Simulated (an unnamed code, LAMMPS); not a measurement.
# A vacancy of Ga at several sites of Ga2O3 with crystalline order left by the classical run (80 atoms)

At which site of Ga2O3 with crystalline order left by the classical run (80 atoms) does a vacancy of Ga cost least, and what about the site decides it?

Program: the unnamed code. Level of theory: Kohn-Sham DFT, RPBE, PAW (set soft_2), plane waves. Results are calculated unless marked as measured.

## Step 1: The starting structure

The cell holds 80 atoms: 32 Ga and 48 O. Its edges and angles: a = 9.332 Å, b = 9.332 Å, c = 9.332 Å, α = 90.0°, β = 90.0°, γ = 90.0°. 80 atoms (32 Fe, 48 O) placed at random at 4.44 g/cm³, melted at 5000 K for 10 ps at fixed volume with the Morse and Coulomb pair potential with partial charges (Pedone, Malavasi, Menziani, Cormack and Segre, J. Phys. Chem. B 110, 11780 (2006)). Quenched from 5000 K to 300 K at 20 K/ps and fixed volume, held 10 ps at zero pressure, then minimised at fixed cell. Then Fe was replaced by Ga and the cell scaled by 1.003 (the potential has no terms for the new elements, so the cell is a start for a DFT relaxation).

What the set-up can't give: The quench rate of 20 K/ps far exceeds what a furnace or splat quench reaches, so expect more defects and frozen-in strain than in a real sample. The network of bonds at the start is that of the classical potential that made the cell, and needn't be the one that DFT or experiment would give. Sampling is at Γ alone, for a cell whose shortest periodic width is 9 Å.

## Step 2: Single point at the start

The forces at the start show how far the geometry lies from a minimum of this functional.

input.yaml

```yaml
crystal:
  lattice:
    - [9.33223, 0.0, 0.0]
    - [0.0, 9.33223, 0.0]
    - [0.0, 0.0, 9.33223]
  atoms:
    - { symbol: Ga, position: [0.78589, 0.89556, 0.32552] }
    - { symbol: Ga, position: [0.62037, 0.61915, 0.28569] }
    - { symbol: Ga, position: [0.78982, 0.7906, 0.98784] }
    - { symbol: Ga, position: [0.79508, 0.10034, 0.81278] }
    - { symbol: Ga, position: [0.27668, 0.14934, 0.56482] }
    - { symbol: Ga, position: [0.27759, 0.10872, 0.07836] }
    - { symbol: Ga, position: [0.42426, 0.80864, 0.01754] }
    - { symbol: Ga, position: [0.10896, 0.89586, 0.83747] }
    - { symbol: Ga, position: [0.94335, 0.62277, 0.30537] }
    - { symbol: Ga, position: [0.08683, 0.61885, 0.02424] }
    - { symbol: Ga, position: [0.27116, 0.60671, 0.784] }
    - { symbol: Ga, position: [0.60765, 0.62499, 0.80408] }
    - { symbol: Ga, position: [0.61264, 0.13934, 0.55536] }
    - { symbol: Ga, position: [0.2934, 0.85454, 0.59838] }
    - { symbol: Ga, position: [0.44844, 0.34745, 0.29623] }
    - { symbol: Ga, position: [0.45165, 0.8973, 0.32331] }
    - { symbol: Ga, position: [0.61892, 0.11082, 0.08908] }
    - { symbol: Ga, position: [0.11992, 0.89076, 0.32292] }
    - { symbol: Ga, position: [0.8114, 0.41352, 0.74497] }
    - { symbol: Ga, position: [0.94779, 0.11201, 0.09211] }
    - { symbol: Ga, position: [0.4502, 0.1204, 0.8191] }
    - { symbol: Ga, position: [0.12239, 0.35862, 0.26891] }
    - { symbol: Ga, position: [0.61047, 0.84979, 0.61276] }
    - { symbol: Ga, position: [0.46514, 0.43672, 0.58133] }
    - { symbol: Ga, position: [0.28925, 0.62073, 0.30077] }
    - { symbol: Ga, position: [0.10186, 0.41781, 0.56141] }
    - { symbol: Ga, position: [0.96445, 0.10268, 0.55224] }
    - { symbol: Ga, position: [0.11414, 0.2781, 0.88081] }
    - { symbol: Ga, position: [0.93981, 0.72424, 0.64351] }
    - { symbol: Ga, position: [0.78723, 0.40279, 0.06083] }
    - { symbol: Ga, position: [0.44228, 0.38705, 0.00972] }
    - { symbol: Ga, position: [0.79036, 0.30869, 0.3766] }
    - { symbol: O, position: [0.44062, 0.52762, 0.87505] }
    - { symbol: O, position: [0.59659, 0.27366, 0.41234] }
    - { symbol: O, position: [0.1395, 0.75112, 0.68426] }
    - { symbol: O, position: [0.28495, 0.97436, 0.2235] }
    - { symbol: O, position: [0.61802, 0.2465, 0.92034] }
    - { symbol: O, position: [0.94535, 0.98475, 0.72264] }
    - { symbol: O, position: [0.94877, 0.5158, 0.64189] }
    - { symbol: O, position: [0.28011, 0.28101, 0.40465] }
    - { symbol: O, position: [0.44629, 0.00429, 0.9857] }
    - { symbol: O, position: [0.98396, 0.27332, 0.4162] }
    - { symbol: O, position: [0.25381, 0.75072, 0.93894] }
    - { symbol: O, position: [0.9059, 0.26419, 0.90804] }
    - { symbol: O, position: [0.75338, 0.75137, 0.7074] }
    - { symbol: O, position: [0.10875, 0.24064, 0.67213] }
    - { symbol: O, position: [0.11416, 0.52404, 0.38705] }
    - { symbol: O, position: [0.63562, 0.48167, 0.66077] }
    - { symbol: O, position: [0.31354, 0.2493, 0.91343] }
    - { symbol: O, position: [0.79083, 0.72885, 0.1867] }
    - { symbol: O, position: [0.44726, 0.74184, 0.6853] }
    - { symbol: O, position: [0.78471, 0.50689, 0.36504] }
    - { symbol: O, position: [0.77359, 0.03147, 0.47768] }
    - { symbol: O, position: [0.28795, 0.77859, 0.42071] }
    - { symbol: O, position: [0.12954, 0.48318, 0.88385] }
    - { symbol: O, position: [0.44732, 0.21797, 0.15273] }
    - { symbol: O, position: [0.141, 0.01061, 0.49303] }
    - { symbol: O, position: [0.11424, 0.23199, 0.12922] }
    - { symbol: O, position: [0.95711, 0.98534, 0.24446] }
    - { symbol: O, position: [0.59722, 0.45752, 0.14499] }
    - { symbol: O, position: [0.29229, 0.46382, 0.16165] }
    - { symbol: O, position: [0.78889, 0.23272, 0.17928] }
    - { symbol: O, position: [0.45763, 0.52347, 0.39595] }
    - { symbol: O, position: [0.94229, 0.77887, 0.44189] }
    - { symbol: O, position: [0.45221, 0.99819, 0.5051] }
    - { symbol: O, position: [0.27879, 0.4856, 0.62665] }
    - { symbol: O, position: [0.76994, 0.53018, 0.90948] }
    - { symbol: O, position: [0.11287, 0.72068, 0.19914] }
    - { symbol: O, position: [0.60024, 0.76486, 0.9482] }
    - { symbol: O, position: [0.96574, 0.48167, 0.14218] }
    - { symbol: O, position: [0.78841, 0.00442, 0.99329] }
    - { symbol: O, position: [0.28786, 0.00267, 0.73804] }
    - { symbol: O, position: [0.44894, 0.72529, 0.19682] }
    - { symbol: O, position: [0.61907, 0.02114, 0.73104] }
    - { symbol: O, position: [0.10454, 0.04136, 0.96441] }
    - { symbol: O, position: [0.97158, 0.75674, 0.92277] }
    - { symbol: O, position: [0.61515, 0.9784, 0.23426] }
    - { symbol: O, position: [0.4477, 0.23987, 0.64913] }
    - { symbol: O, position: [0.62432, 0.77818, 0.42584] }
    - { symbol: O, position: [0.79568, 0.23692, 0.64364] }
kpoints:
  mp_grid: { grid: [1, 1, 1] }
hamiltonian:
  xc: rpbe
scf:
  occupations: { method: fermi_dirac, width: 0.025 }
output:
  forces: true
```

Run with:

```
> dft run input.yaml --threads 4 --pin off --max-ram 8192MiB --backend cpu --events-out ev --progress --plain --runs-dir out
```

Numbers of over 12 decimals in the logs are rounded to 6 here.

Log:

```text
Engine: dft, aarch64-unknown-linux-gnu
Pseudopotentials: kind: paw
Pseudopotential: Ga, paw, valence charge 13, recommended cutoff 420 eV (normal), Ga.paw
Pseudopotential: O, paw, valence charge 6, recommended cutoff 420 eV (normal), O.paw
[... 5 lines on functional and potentials left out ...]
Crystal: 80 atoms, lattice volume = 812.749 Å³
Basis set: ecut = 420 eV, 15895 PW (Γ), exchange–correlation on 128×128×128 points (8 copies of the dense FFT grid, shifted against one another)
Bands: 432, of which v1, the nominal top of the filled ones, is band 352 counted from 1 (351 counted from 0)
Symmetry: 1 space group operations
Space group: P1 (ITA 1), of the structure as read, at distance tolerance 9.3e-5 Å
k-points: 1
[... 7 lines on functional and potentials left out ...]
Initial density: superposition of atomic densities (neutral atoms: chi_scale 0, normalization atom), corrected by the library's trained network
Initial wavefunctions: pseudopotential atomic-orbital guess
Functional: x = rpbe, c = pbe(β = 0.066725)
SCF iter   1: F=—  HF=-148569.905933 eV  |F-HF|=—  |Δ(HF+E_count)|=         —  Δρ=6.62e-3  dr2=2.80e-1  ethr=1.77e-3  ⟨swp⟩=6.0  Hψ=1591  notcnv=0
preconditioner: auto → Resta (q_TF=auto, 2.664 Å⁻¹)  ε∞=4.7  [insulator: Δε(μ)=2.254 eV  Ē_g=17.921 eV  σ=0.025 eV  W_gap=1.00  n_scr=250 (ndim 8)  ℏωp=34.6 eV  f_vac=0.025  D(μ)=0.00/eV (n_scr^D=0)  ε∞_Penn≈4.7]
SCF iter   2: F=—  HF=-148569.837158 eV  |F-HF|=—  |Δ(HF+E_count)|=   6.88e-2  Δρ=2.68e-3  dr2=3.34e-2  ethr=3.98e-5  ⟨swp⟩=2.0  Hψ=853  notcnv=0  defer=72
SCF iter   3: F=—  HF=-148569.837237 eV  |F-HF|=—  |Δ(HF+E_count)|=   7.90e-5  Δρ=1.25e-3  dr2=7.92e-3  ethr=4.74e-6  ⟨swp⟩=3.0  Hψ=724  notcnv=0  defer=48
automatic band count: iteration 3 solves 408 bands in place of 432: the levels show a gap, and the empty bands left out lie too high to hold charge; the band table lists the bands solved (type scf.n_extra_bands for more)
SCF iter   4: F=—  HF=-148569.838210 eV  |F-HF|=—  |Δ(HF+E_count)|=   9.72e-4  Δρ=3.44e-4  dr2=8.80e-4  ethr=1.12e-6  ⟨swp⟩=2.0  Hψ=656  notcnv=0  defer=48
SCF iter   5: F=—  HF=-148569.838182 eV  |F-HF|=—  |Δ(HF+E_count)|=   2.77e-5  Δρ=1.29e-4  dr2=1.18e-4  ethr=1.25e-7  ⟨swp⟩=2.0  Hψ=711  notcnv=0  defer=48
SCF iter   6: F=—  HF=-148569.838376 eV  |F-HF|=—  |Δ(HF+E_count)|=   1.94e-4  Δρ=3.86e-5  dr2=1.22e-5  ethr=1.68e-8  ⟨swp⟩=2.0  Hψ=712  notcnv=0  defer=48
SCF iter   7: F=—  HF=-148569.839768 eV  |F-HF|=—  |Δ(HF+E_count)|=   1.39e-3  Δρ=2.06e-5  dr2=3.14e-6  ethr=1.73e-9  ⟨swp⟩=2.0  Hψ=712  notcnv=0  defer=48
SCF iter   8: F=—  HF=-148569.839769 eV  |F-HF|=—  |Δ(HF+E_count)|=   1.84e-6  Δρ=6.03e-6  dr2=3.53e-7  ethr=4.46e-10  ⟨swp⟩=2.0  Hψ=712  notcnv=0  defer=48
SCF iter   9: F=—  HF=-148569.839770 eV  |F-HF|=—  |Δ(HF+E_count)|=   4.24e-7  Δρ=4.54e-6  dr2=1.39e-7  ethr=1.42e-11  ⟨swp⟩=4.0  Hψ=1461  notcnv=0
SCF iter  10: F=-148569.839770 eV  HF=-148569.839770 eV  |F-HF|=9.60e-9  |Δ(HF+E_count)|=   1.30e-8  Δρ=9.73e-7  dr2=8.29e-9  ethr=1.42e-11  ⟨swp⟩=4.0  Hψ=1318  notcnv=0
SCF 1 converged in 10 iterations: F = -148569.839770 eV  dr2 = 8.29e-9
  greatest PAW one-centre occupation: 0.998 electrons in one spin orbital (limit 2), on the Ga atom at site 12 (counted from 0), in its partial waves of l = 2
SCF converged after 10 iterations
Free energy (F): -148569.839770 eV
Harris-Foulkes:  -148569.839770 eV  (|F-HF|=9.60e-9)
Internal energy: -148569.839770 eV  (E = F + TS)
E sigma→0 (E₀):  -148569.839770 eV
Fermi energy:    10.029537 eV
--- Per-component energies (eV) ---
  E_band       = -352.203914
  E_kinetic    = 12191.818930
  E_local      = -71305.442680  (includes V_loc(G=0)·N_el)
  E_nonlocal   = 16140.490717
  E_hartree    = 32158.305166
  E_xc         = -5719.227126
  E_vxc        = -6328.125168  (∫ρ·V_xc dr)
  E_paw        = -71806.579084  (= ΣΔE_a)
  E_vpaw       = -15367.674087  (= ΣTr[D̂ρ^β])
  E_aug_tail   = 0.114155  (compensation charges beyond the density's cutoff)
  E_ewald      = -60224.346355
  E_core_change = -4.973493  (= ΣΔE_core)
  E_smearing   = -0.000000  (= −TS)
  E_closure    = 0.000000  (closes the sum)
  Σ components = -148569.839770   (vs F -148569.839770, Δ=0.00e0)
--- Forces (eV/Å), atoms counted from 1 ---
  atom   1  Ga    -0.29835392     0.28134792     0.02511624
  atom   2  Ga     0.55920119    -0.54707173    -0.17278584
  atom   3  Ga     0.14173602     0.39333929     0.84365526
  atom   4  Ga     0.26142118     0.22478103    -0.22998670
  atom   5  Ga    -0.04321547     0.00235428    -0.39157733
  atom   6  Ga     0.07030465    -0.15151114     0.36750613
  atom   7  Ga    -0.08580573    -0.01589191     0.02873674
  atom   8  Ga    -0.10053566     0.26523866    -0.08282845
  atom   9  Ga    -0.17618999    -0.47038673    -0.50356624
  atom  10  Ga    -0.44964715    -0.31311429     0.32863215
  atom  11  Ga     0.44053081    -0.65139551     0.80294622
  atom  12  Ga    -0.47527293    -0.73026355     0.12331742
  atom  13  Ga    -0.00058869    -0.51665605     0.00746303
  atom  14  Ga     0.95850173     0.57039279     0.67765407
[...]
atom  79  O      0.02266783     0.05248243    -0.82010863
  atom  80  O     -0.08265211    -0.08555219     0.26909009
  max |Σ_I F_I| component: 1.72e-5 eV/Å
```

Elapsed: 9.8 s, on 4 threads of Arm Neoverse V2, shared host; peak memory 1.2 GiB; 37 s of CPU time.

The column dr2 measures how far the density is from self-consistency, as an energy; F and HF (Harris–Foulkes) agree once it is small.

The r.m.s. force at the start is 0.37 eV/Å.

## Step 3: Relaxation

The atoms are relaxed in the fixed cell, aiming at the force tolerance of the input.

input.yaml

```yaml
crystal:
  lattice:
    - [9.33223, 0.0, 0.0]
    - [0.0, 9.33223, 0.0]
    - [0.0, 0.0, 9.33223]
  atoms:
    [... the 80 atom lines of step 2 ...]
kpoints:
  mp_grid: { grid: [1, 1, 1] }
hamiltonian:
  xc: rpbe
scf:
  occupations: { method: fermi_dirac, width: 0.025 }
output:
  forces: true
relax:
  f_tol: 0.05
  max_steps: 120
```

Log:

```text
[...]
Crystal: 80 atoms, lattice volume = 812.749 Å³
Basis set: ecut = 420 eV, 15895 PW (Γ), exchange–correlation on 128×128×128 points (8 copies of the dense FFT grid, shifted against one another)
Bands: 432, of which v1, the nominal top of the filled ones, is band 352 counted from 1 (351 counted from 0)
Symmetry: 1 space group operations
[...]
k-points: 1
[...]
SCF iter   1: F=—  HF=-148569.905933 eV  |F-HF|=—  |Δ(HF+E_count)|=         —  Δρ=6.62e-3  dr2=2.80e-1  ethr=1.77e-3  ⟨swp⟩=6.0  Hψ=1591  notcnv=0
[...]
SCF iter   6: F=—  HF=-148569.839761 eV  |F-HF|=—  |Δ(HF+E_count)|=   1.81e-4  Δρ=3.83e-5  dr2=1.20e-5  ethr=1.68e-8  ⟨swp⟩=2.0  Hψ=712  notcnv=0  defer=72
SCF iter   7: F=-148569.839768 eV  HF=-148569.839768 eV  |F-HF|=3.34e-7  |Δ(HF+E_count)|=   6.83e-6  Δρ=2.04e-5  dr2=3.14e-6  ethr=1.71e-9  ⟨swp⟩=3.0  Hψ=1131  notcnv=0
SCF 1 converged in 7 iterations: F = -148569.839768 eV  dr2 = 3.14e-6
[...]
relax step   1: F+E_penalty+E_count = -148569.83976803 eV  Δ(F+E_penalty+E_count) = +0.000e0 eV  max|allowed force component| = 1.197e0 eV/Å  Δτ_max = 0.0000 Å  (7 SCF iters, dr2 threshold 6.25e-5 eV, accepted)
[...]
relax step   2: F+E_penalty+E_count = -148570.60100525 eV  Δ(F+E_penalty+E_count) = -7.612e-1 eV  max|allowed force component| = 5.728e-1 eV/Å  Δτ_max = 0.0757 Å  (6 SCF iters, dr2 threshold 8.96e-5 eV, accepted)
[...]
relax step   3: F+E_penalty+E_count = -148571.27976695 eV  Δ(F+E_penalty+E_count) = -6.788e-1 eV  max|allowed force component| = 1.523e-1 eV/Å  Δτ_max = 0.2000 Å  (8 SCF iters, dr2 threshold 2.05e-5 eV, accepted)
relax step   4: F+E_penalty+E_count = -148571.32392354 eV  Δ(F+E_penalty+E_count) = -4.416e-2 eV  max|allowed force component| = 1.096e-1 eV/Å  Δτ_max = 0.1269 Å  (9 SCF iters, accepted)
relax step   5: F+E_penalty+E_count = -148571.33356657 eV  Δ(F+E_penalty+E_count) = -9.643e-3 eV  max|allowed force component| = 4.531e-2 eV/Å  Δτ_max = 0.1035 Å  (9 SCF iters, accepted)
relax step   6: F+E_penalty+E_count = -148571.32464260 eV  Δ(F+E_penalty+E_count) = +8.924e-3 eV  max|allowed force component| = 1.532e-1 eV/Å  Δτ_max = 0.0741 Å  (9 SCF iters, rejected (line search))
relax step   7: F+E_penalty+E_count = -148571.33301766 eV  Δ(F+E_penalty+E_count) = +5.489e-4 eV  max|allowed force component| = 7.936e-2 eV/Å  Δτ_max = 0.0125 Å  (9 SCF iters, rejected (line search))
[...]
relax step   8: F+E_penalty+E_count = -148571.33494931 eV  Δ(F+E_penalty+E_count) = -1.383e-3 eV  max|allowed force component| = 3.289e-2 eV/Å  Δτ_max = 0.0061 Å  (7 SCF iters, accepted)
SCF converged after 7 iterations
Free energy (F): -148571.334949 eV
[...]
Internal energy: -148571.334949 eV  (E = F + TS)
E sigma→0 (E₀):  -148571.334949 eV
Fermi energy:    10.071684 eV
[...]
Σ components = -148571.334949   (vs F -148571.334949, Δ=0.00e0)
--- Forces (eV/Å), atoms counted from 1 ---
  atom   1  Ga     0.00362772     0.00482298    -0.00265276
  atom   2  Ga     0.00187780    -0.00278926     0.00330112
  atom   3  Ga     0.00934553     0.01139906    -0.00089205
  atom   4  Ga    -0.00068638     0.01003778     0.01383416
[...]
atom  80  O     -0.00087260     0.02739416     0.00237074
  max |Σ_I F_I| component: 6.91e-5 eV/Å
--- Relaxed structure (8 steps of the walk, 6 accepted, 0 SCFs on fresh bases) ---
  F+E_penalty+E_count = -148571.33494931 eV   max|allowed force component| = 3.289e-2 eV/Å
  atoms:
    - { symbol: Ga, position: [0.784311, 0.898903, 0.328383] }
    - { symbol: Ga, position: [0.621791, 0.613119, 0.284538] }
    - { symbol: Ga, position: [0.791176, 0.806634, 1.009205] }
    - { symbol: Ga, position: [0.788839, 0.107104, 0.814459] }
[...]
- { symbol: O, position: [0.790999, 0.236139, 0.651534] }
```

Run time: 61 s. Hardware: 4 threads; peak memory 1.2 GiB.

The relaxation converged after 8 steps, 1.50 eV below its start, with a largest force component of 0.033 eV/Å.

## Step 4: Single point at the relaxed geometry

One more single point at the end of the walk gives the fuller output and checks the residual forces.

input.yaml

```yaml
crystal:
  lattice:
    - [9.33223, 0.0, 0.0]
    - [0.0, 9.33223, 0.0]
    - [0.0, 0.0, 9.33223]
  atoms:
    - { symbol: Ga, position: [0.78431, 0.8989, 0.32838] }
    - { symbol: Ga, position: [0.62179, 0.61312, 0.28454] }
    - { symbol: Ga, position: [0.79118, 0.80663, 0.0092] }
    - { symbol: Ga, position: [0.78884, 0.1071, 0.81446] }
    - { symbol: Ga, position: [0.27704, 0.13787, 0.55782] }
    - { symbol: Ga, position: [0.28036, 0.10529, 0.07846] }
    [... 68 atom lines left out ...]
    - { symbol: O, position: [0.11316, 0.04884, 0.96073] }
    - { symbol: O, position: [0.96587, 0.76226, 0.93176] }
    - { symbol: O, position: [0.61778, 0.97522, 0.22839] }
    - { symbol: O, position: [0.44762, 0.24113, 0.64489] }
    - { symbol: O, position: [0.62149, 0.78558, 0.42266] }
    - { symbol: O, position: [0.791, 0.23614, 0.65153] }
kpoints:
  mp_grid: { grid: [1, 1, 1] }
hamiltonian:
  xc: rpbe
scf:
  occupations: { method: fermi_dirac, width: 0.025 }
output:
  forces: true
  stress: true
  populations: true
  dos:
    method: { smearing: { sigma: 0.08 } }
    de: 0.1
    projected: { site_lists: { Ga: [Ga], O: [O] } }
  eigenvalues: true
  write_density: true
  write_potential: true
  volumetric_format: npy
```

Log:

```text
[...]
Crystal: 80 atoms, lattice volume = 812.749 Å³
Basis set: ecut = 420 eV, 15895 PW (Γ), exchange–correlation on 128×128×128 points (8 copies of the dense FFT grid, shifted against one another)
Bands: 432, of which v1, the nominal top of the filled ones, is band 352 counted from 1 (351 counted from 0)
Symmetry: 1 space group operations
[...]
k-points: 1
[...]
SCF iter   1: F=—  HF=-148571.396637 eV  |F-HF|=—  |Δ(HF+E_count)|=         —  Δρ=6.39e-3  dr2=2.66e-1  ethr=1.77e-3  ⟨swp⟩=6.0  Hψ=1625  notcnv=0
[...]
SCF iter  10: F=-148571.334947 eV  HF=-148571.334947 eV  |F-HF|=8.00e-9  |Δ(HF+E_count)|=   1.57e-9  Δρ=8.99e-7  dr2=6.70e-9  ethr=1.42e-11  ⟨swp⟩=8.0  Hψ=2515  notcnv=0
SCF 1 converged in 10 iterations: F = -148571.334947 eV  dr2 = 6.70e-9
[...]
SCF converged after 10 iterations
Free energy (F): -148571.334947 eV
[...]
Internal energy: -148571.334947 eV  (E = F + TS)
E sigma→0 (E₀):  -148571.334947 eV
Fermi energy:    10.071638 eV
[...]
--- Forces (eV/Å), atoms counted from 1 ---
  atom   1  Ga     0.00372776     0.00580733    -0.00180145
  atom   2  Ga     0.00161154    -0.00284725     0.00320133
  atom   3  Ga     0.00757422     0.01207178     0.00031924
  atom   4  Ga    -0.00100276     0.01078546     0.01299834
  atom   5  Ga     0.00247403     0.00532437     0.00250574
  atom   6  Ga    -0.00867524     0.00488305     0.00062226
  atom   7  Ga    -0.00510050     0.00138998    -0.00707157
  atom   8  Ga    -0.00560464     0.01380293     0.00884414
  atom   9  Ga    -0.00128796     0.00147299     0.00199823
  atom  10  Ga    -0.00046782     0.00275425    -0.00182151
  atom  11  Ga     0.00875962    -0.00066915     0.00572716
  atom  12  Ga    -0.00566358     0.00205296     0.00974346
  atom  13  Ga    -0.00352798    -0.00417065    -0.00034498
  atom  14  Ga     0.00006661     0.00875570     0.00587597
[...]
atom  79  O     -0.00110724    -0.00285617    -0.00140297
  atom  80  O     -0.00090330     0.02777647     0.00325788
  max |Σ_I F_I| component: 7.46e-6 eV/Å
--- Stress (GPa, compression-positive) ---
        9.020545      -0.525984      -0.318889
       -0.525984      14.734855       0.352493
       -0.318889       0.352493      17.988316
  P = ⅓ Tr σ = 13.9146 GPa (139.146 kbar)
--- Band table (eV) ---
[...]
--- Löwdin populations: 80 sites ---
  site symbol       q [e]
     0     Ga     11.9652
     1     Ga     11.9476
     2     Ga     11.8920
[...]
79      O      6.6523
  spilling = 0.003132 (of n_electrons = 704.000000)
```

It took 15 s on 4 threads; peak memory 1.3 GiB.

Read from the output:

- free energy: -148571.3349 eV
- free energy per atom: -1857.1417 eV/atom
- SCF cycles: 10
- pressure: 13.91 GPa
- r.m.s. force component: 0.00638 eV/Å
- longest force: 0.03558 eV/Å
- Fermi energy: 10.07 eV
- gap (highest filled to lowest empty level): 2.384 eV
- spilling of the projection: 0.003132

[end of part 1 of 3]

[Logs are printed without paths, hosts, clocks, repeated set-up lines and the standing remarks that a program may print on its own settings, such as how far it seeks lower states.]

[Hosts, paths, dates, database ids (printed as entryN), source tags and the programs' standing remarks are cut or masked in the printed files.]
